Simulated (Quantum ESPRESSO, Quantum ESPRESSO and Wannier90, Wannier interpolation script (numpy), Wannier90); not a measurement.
# Strain and the Hall conductivities of NbRu

Aim: follow the Hall conductivities of NbRu as the cell is strained.

Main program and level: Quantum ESPRESSO and Wannier90; PBE, plane waves, spinors with spin–orbit coupling; Wannier interpolation.

### 1. Starting point

Symmetry: Pm-3m, No. 221, cubic system. The conventional cell has a = 3.184 Å, b = 3.184 Å, c = 3.184 Å, α = 90.00°, β = 90.00°, γ = 90.00°. Nb has 8 Ru at 2.76 Å nearest. Ru has 8 Nb at 2.76 Å nearest. Farther neighbours are not listed.

The cell is taken from the Crystallography Open Database. 

### 2. SCF on spinors, Quantum ESPRESSO

Anomalous and spin Hall currents need spin–orbit coupling here, so the states are spinors from the start. The run fixes the density and the energy scale for the windows of the Wannier step. With the coupling on, the direction of the moments lowers the symmetry and decides which components may be finite.

Starting order: parallel moments, majority spin along (0.00, 0.00, 1.00).

Input file scf.in:

```
&control
  calculation = 'scf', prefix = 'w', outdir = './tmp', pseudo_dir = './pseudo'
/
&system
  ibrav = 0, nat = 2, ntyp = 2
  ecutwfc = 71
  occupations = 'smearing', smearing = 'fd', degauss = 0.003675
  nbnd = 55
  noncolin = .true., lspinorb = .true.
  starting_magnetization(1) = 0.115, angle1(1) = 0.0000, angle2(1) = 0.0000
  starting_magnetization(2) = 0.141, angle1(2) = 0.0000, angle2(2) = 0.0000
/
&electrons
  conv_thr = 1e-09, mixing_beta = 0.4, mixing_mode = 'plain', electron_maxstep = 100
/
CELL_PARAMETERS angstrom
 3.18400000 0.00000000 0.00000000
 0.00000000 3.18400000 0.00000000
 0.00000000 0.00000000 3.18400000
ATOMIC_SPECIES
 Nb 1.0 Nb.upf
 Ru 1.0 Ru.upf
ATOMIC_POSITIONS crystal
 Nb 0.00000000 0.00000000 0.00000000
 Ru 0.50000000 0.50000000 0.50000000
K_POINTS automatic
 7 7 7 0 0 0
```

Command:

```console
$ OMP_NUM_THREADS=1 mpirun -n 4 pw.x -nk 4 -in scf.in > scf.out
```

What it wrote:

```text
[excerpt: banner, timings and solver notes left out]
Program PWSCF v.7.5 starts
     bravais-lattice index     =            0
     lattice parameter (alat)  =       6.0169  a.u.
     unit-cell volume          =     217.8290 (a.u.)^3
     number of atoms/cell      =            2
     number of atomic types    =            2
     number of electrons       =        29.00
     number of Kohn-Sham states=           55
[...]
Called by *egterg:
     Called by h_psi:
                                        0.00s GPU  (     582 calls)
     General routines
     Parallel routines
=------------------------------------------------------------------------------=
   JOB DONE.
=------------------------------------------------------------------------------=
=------------------------------------------------------------------------------=
   JOB DONE.
=------------------------------------------------------------------------------=
[key lines of the parts left out:]
total magnetization       =     0.00    -0.00     0.00 Bohr mag/cell
!    total energy              =    -326.75137281 Ry
the Fermi energy is    20.6962 ev
convergence has been achieved in  16 iterations
```

Run time: 2.4 min. Hardware: 4 MPI ranks of Intel Xeon at 2.50GHz (Skylake/Cascade Lake), shared host.

Numbers from this step:

```
Fermi energy           : 20.70 eV
magnetization          : 0, 0, 0 μB
absolute magnetization : 0 μB
```

The moments are lost.

### 3. States on the Wannier mesh

This interface needs every point of a uniform mesh, without symmetry, and many empty states for the outer window.

Input file nscf.in:

```
&control
  calculation = 'nscf', prefix = 'w', outdir = './tmp', pseudo_dir = './pseudo', verbosity = 'low'
/
&system
  ibrav = 0, nat = 2, ntyp = 2
  ecutwfc = 71
  occupations = 'smearing', smearing = 'fd', degauss = 0.003675
  nbnd = 90
  noncolin = .true., lspinorb = .true.
  starting_magnetization(1) = 0.115, angle1(1) = 0.0000, angle2(1) = 0.0000
  starting_magnetization(2) = 0.141, angle1(2) = 0.0000, angle2(2) = 0.0000
  nosym = .true., noinv = .true.
/
&electrons
  conv_thr = 1e-09, mixing_beta = 0.4, mixing_mode = 'plain', electron_maxstep = 100, diago_full_acc = .true.
/
CELL_PARAMETERS angstrom
 3.18400000 0.00000000 0.00000000
 0.00000000 3.18400000 0.00000000
 0.00000000 0.00000000 3.18400000
ATOMIC_SPECIES
 Nb 1.0 Nb.upf
 Ru 1.0 Ru.upf
ATOMIC_POSITIONS crystal
 Nb 0.00000000 0.00000000 0.00000000
 Ru 0.50000000 0.50000000 0.50000000
K_POINTS crystal
64
 0.0000000000 0.0000000000 0.0000000000 0.01562500
 0.0000000000 0.0000000000 0.2500000000 0.01562500
 0.0000000000 0.0000000000 0.5000000000 0.01562500
 ... (the rest of the uniform mesh)
```

Command:

```console
$ OMP_NUM_THREADS=1 mpirun -n 4 pw.x -nk 4 -in nscf.in > nscf.out
```

What it wrote:

```text
[excerpt: banner, timings and solver notes left out]
[banner, memory and clock lines left out]
     bravais-lattice index     =            0
     lattice parameter (alat)  =       6.0169  a.u.
     unit-cell volume          =     217.8290 (a.u.)^3
     number of atoms/cell      =            2
     number of atomic types    =            2
     number of electrons       =        29.00
     number of Kohn-Sham states=           90
     kinetic-energy cutoff     =      71.0000  Ry
     charge density cutoff     =     284.0000  Ry
[...]
41.4238  41.4238  47.3590  47.3590  47.4210  47.4210  47.4623  47.4623
    49.5280  49.5280  49.8376  49.8376  49.9902  49.9902  50.7468  50.7468
    53.3613  53.3613  53.3649  53.3649  58.2644  58.2644  58.6799  58.6799
    58.7813  58.7813  60.8411  60.8411  60.9499  60.9499  63.2753  63.2753
    63.3798  63.3798
     the Fermi energy is    20.6171 ev
     (compare with:    20.6962 eV, computed in scf)
     XML data file, pseudopotentials, collected wavefunctions
                                        0.00s GPU  (     677 calls)
                                        0.00s GPU  (     677 calls)
```

The job ended after 3.4 min (4 MPI ranks).

### 4. Overlaps, projections and spin matrices

Overlaps between neighbouring points give spreads and the position operator; the spin matrices serve the spin current.

Input file pw2wan.in:

```
&inputpp
  outdir = './tmp', prefix = 'w', seedname = 'w'
  write_mmn = .true., write_amn = .true., write_spn = .true., spn_formatted = .true.
/
```

Command:

```console
$ OMP_NUM_THREADS=1 mpirun -n 4 pw2wannier90.x -in pw2wan.in > pw2wannier90.out
```

What it wrote:

```text
[excerpt: banner, timings and solver notes left out]
[banner, memory and clock lines left out]
     Reading nscf_save data
     ./tmp/w.save/
     IMPORTANT: XC functional enforced from input :
     Exchange-correlation= PBE
                           (   1   4   3   4   0   0   0)
     Any further DFT definition will be discarded
     Please, verify this is what you really want
     Reading collected, re-writing distributed wavefunctions
      Spin CASE ( non-collinear )
  Wannier mode is: standalone
  -----------------
  *** Reading nnkp
  -----------------
[...]
0.000000    0.000000    0.000000  1  1  1    1.000000
[... cut ...]
  *** Compute  A projections
  Number of local k points =       64
  AMN calculated
  ---------------
  *** Compute  M
  ---------------
  Number of local k points =       64
  MMN calculated
  ------------------
  *** Compute  Spin
  ------------------
  Number of local k points =       64
  SPIN calculated
  *** Orbital terms are not computed
  *** SHC terms are not computed
  ----------------
  *** Write bands
  ----------------
  *** Plot info is not printed
  *** Parity info is not printed
  ------------
  *** Stop pp
  ------------
     Internal routines:
     Internal routines:
```

It took 42 s on 4 MPI ranks; 2.7 min of CPU time.

### 5. Subspace and localisation

Wannier90 first disentangles the subspace, then fixes the gauge.

Input file w.win:

```
num_wann = 36
num_bands = 74
exclude_bands = 1-16
dis_win_max = 60.45
dis_froz_max = 23.7
dis_num_iter = 200
dis_conv_tol = 1e-7
dis_mix_ratio = 0.8
num_iter = 200
conv_tol = 1e-6
conv_window = 4
num_print_cycles = 50
guiding_centres = true
spinors = true
spn_formatted = true
write_u_matrices = true
begin projections
f=0.000000,0.000000,0.000000:s;p;d
f=0.500000,0.500000,0.500000:s;p;d
end projections
begin unit_cell_cart
ang
 3.18400000 0.00000000 0.00000000
 0.00000000 3.18400000 0.00000000
 0.00000000 0.00000000 3.18400000
end unit_cell_cart
begin atoms_frac
Nb 0.00000000 0.00000000 0.00000000
Ru 0.50000000 0.50000000 0.50000000
end atoms_frac
mp_grid = 4 4 4
begin kpoints
 0.0000000000 0.0000000000 0.0000000000
 0.0000000000 0.0000000000 0.2500000000
 0.0000000000 0.0000000000 0.5000000000
 ... (the rest of the uniform mesh)
end kpoints
```

Command:

```console
$ OMP_NUM_THREADS=1 mpirun -n 4 wannier90.x w > wannier90.out
```

What it wrote:

```text
[excerpt: banners, tables of k-points and intermediate centres left out]
                                    SYSTEM
                                    ------
                              Lattice Vectors (Ang)
                    a_1     3.184000   0.000000   0.000000
                    a_2     0.000000   3.184000   0.000000
                    a_3     0.000000   0.000000   3.184000
                   Unit Cell Volume:      32.27893  (Ang^3)
                        Reciprocal-Space Vectors (Ang^-1)
                    b_1     1.973362   0.000000   0.000000
[...]
 All done: wannier90 exiting
```

Numbers from this step:

```yaml
gauge_invariant_spread: 31.56 Å²
diagonal_spread: 0.002241 Å²
off_diagonal_spread: 6.039 Å²
total_spread: 37.60 Å²
```

### 6. Sums over the zone

The spin Berry curvature peaks sharply where spin–orbit coupling splits states near the Fermi energy, so the sum is repeated on finer meshes, and a temperature smooths the occupation step.

A script takes Wannier90's subspace and gauge as they are, with no iterations of its own, and reads the exact spin matrices. Pairs of states closer than 0.02 eV are damped in the spin and orbital sums (the key broadening serves the optics alone). Meshes are rounded to multiples of the Wannier mesh, and the results are averaged over the point group, which imposes its zeros and equalities. Vectors are given as (σ_yz, σ_zx, σ_xy). The axis is that of the majority spin, which the programs print as a positive magnetization (up less down electrons); the magnetic moment of electrons points against their spin, so papers that count along it give the other sign.

Input file berry.in:

```
seed = w
model = wannier90
reduce_mesh = true
fermi_energy = 20.69617
temperature = 200
threads = 4
electrons = 13
meshes = 24 24 24  52 52 52  80 80 80
outer_window = 12.99 60.45
frozen_window = 12.99 23.7
broadening = 0.1
```

Command:

```console
$ python berry.py berry.in
```

What it wrote:

```text
Wannier interpolation of Berry-phase quantities

 bands 74, functions 36, k-points 64 (4 4 4), neighbours 6
 states in the outer window: 62 to 72; frozen: 16 to 22
 subspace: Omega_I = 31.5591 A^2 [...]; least singular value of the projections 5.74e-02; [...]; share on the trial orbitals 0.9782
 total spread 37.6007 A^2
   n      centre (A)                     spread (A^2)
   1    0.0000   -0.8494   -0.0001     1.1768
   2    0.8494    0.0000    0.0000     1.1769
   3    0.0000    0.0001   -0.8494     1.1768
   4    0.0000    0.0000    0.8494     1.1768
   5    0.8494    0.0000    0.0000     1.1767
   6    0.0000   -0.8494    0.0000     1.1766
[...]
sums are averaged over 96 operations of the point group (48 with time reversal)
 Fermi level of the model for 13 electrons at 200 K: 20.7194 eV (+23 meV from the typed one)
 model ready after 14 s

 anomalous Hall conductivity at the Fermi level (S/cm)
   mesh            T = 0: yz          zx          xy    |  T: yz          zx          xy       seconds   points summed
   24   24   24          0.0         0.0         0.0  |         0.0         0.0         0.0      38.9     13824
   52   52   52          0.0         0.0         0.0  |         0.0         0.0         0.0      16.0      5376
   80   80   80          0.0         0.0         0.0  |         0.0         0.0         0.0      46.5     18304
 mesh 24 24 24: spin Hall z:xy x:yz y:zx     874.2     874.2     874.2; orbital    3027.8    3027.8    3027.8; Nernst   0.000   0.000   0.000
 mesh 52 52 52: spin Hall z:xy x:yz y:zx     772.6     772.6     772.6; orbital    3012.0    3012.0    3012.0; Nernst   0.000   0.000   0.000
 mesh 80 80 80: spin Hall z:xy x:yz y:zx     676.3     676.3     676.3; orbital    2998.2    2998.2    2998.2; Nernst   0.000   0.000   0.000
 largest part removed by the averaging on the shifted mesh 24 24 24 (noise of model and mesh): ahc 7, shc 334, ohc 516

 at the Fermi level, T = 200 K: states below 12.999, density of states 3.646 /eV a cell
[...]
plasma energies xx yy zz (eV):    5.885    5.885    5.885
[...]
spin Hall conductivity ((hbar/e) S/cm); rows current, columns field
   x         0.0        0.0        0.0
             0.0        0.0      676.3
             0.0     -676.3        0.0
   y         0.0        0.0     -676.3
             0.0        0.0        0.0
           676.3        0.0        0.0
   z         0.0      676.3        0.0
          -676.3        0.0        0.0
             0.0        0.0        0.0
 orbital (atom-centred) Hall conductivity ((hbar/e) S/cm); rows current, columns field
   x         0.0        0.0        0.0
             0.0        0.0     2998.2
             0.0    -2998.2        0.0
   y         0.0        0.0    -2998.2
             0.0        0.0        0.0
          2998.2        0.0        0.0
   z         0.0     2998.2        0.0
         -2998.2        0.0        0.0
             0.0        0.0        0.0
[...]
done after 115 s
```

Run time: 1.9 min. Hardware: 4 threads; peak memory 0.44 GiB; 7.3 min of CPU time.

The model could not be held against a path, so its sums are not taken as properties.

This step gave:

* least singular value of the projections: 0.05742

### 7. The state with spin–orbit coupling, Quantum ESPRESSO

The cell is changed (volume strain -0.060, counted from the unstrained cell), and the chain is run anew.

Starting order: parallel moments, majority spin along (0.00, 0.00, 1.00).

The cell differs from the one that the last finished run ended in (a 3.184 → 3.119 Å, b 3.184 → 3.119 Å, c 3.184 → 3.119 Å).

scf.in, as its differences from that of step 2:

```diff
@@ -16,5 +16,5 @@
 CELL_PARAMETERS angstrom
- 3.18400000 0.00000000 0.00000000
- 0.00000000 3.18400000 0.00000000
- 0.00000000 0.00000000 3.18400000
+ 3.11900217 0.00000000 0.00000000
+ 0.00000000 3.11900217 0.00000000
+ 0.00000000 0.00000000 3.11900217
 ATOMIC_SPECIES
```

Command:

```console
$ OMP_NUM_THREADS=1 mpirun -n 4 pw.x -nk 4 -in scf.in > scf.out
```

What it wrote:

```text
[excerpt: banner, timings and solver notes left out]
[banner, memory and clock lines left out]
     bravais-lattice index     =            0
     lattice parameter (alat)  =       5.8941  a.u.
     unit-cell volume          =     204.7593 (a.u.)^3
     number of atoms/cell      =            2
     number of atomic types    =            2
     number of electrons       =        29.00
[...]
xc contribution           =     -60.39797274 Ry
     ewald contribution        =    -261.18784382 Ry
     total magnetization       =    -0.00    -0.00    -0.00 Bohr mag/cell
     absolute magnetization    =     0.00 Bohr mag/cell
     convergence has been achieved in  15 iterations
     XML data file, charge density, pseudopotentials, collected wavefunctions
                                        0.00s GPU  (     527 calls)
                                        0.00s GPU  (     527 calls)
[key lines of the parts left out:]
!    total energy              =    -326.74633060 Ry
the Fermi energy is    22.2533 ev
```

The job ended after 88 s (4 MPI ranks).

Numbers from this step:

| Quantity | Value |
| --- | --- |
| Fermi energy | 22.25 eV |
| magnetization | 0, 0, 0 μB |
| absolute magnetization | 0 μB |

The moments are lost.

(Part 1 of 2 ends here.)

[Logs and program files are shortened in this print: banners, set-up blocks, solver, clock and traceback lines can be left out without a mark of their own.]

[Logs are printed without paths, hosts, clocks, repeated set-up lines and the standing remarks that a program may print on its own settings, such as how far it seeks lower states.]

[Hosts, paths, dates, database ids (printed as entryN), source tags and the programs' standing remarks are cut or masked in the printed files.]

[Where a cell is said to come from a database of computed structures, the database is the Materials Project.]

[Lattice constants of own cells that a recipe calls measured were typed without a cited source.]
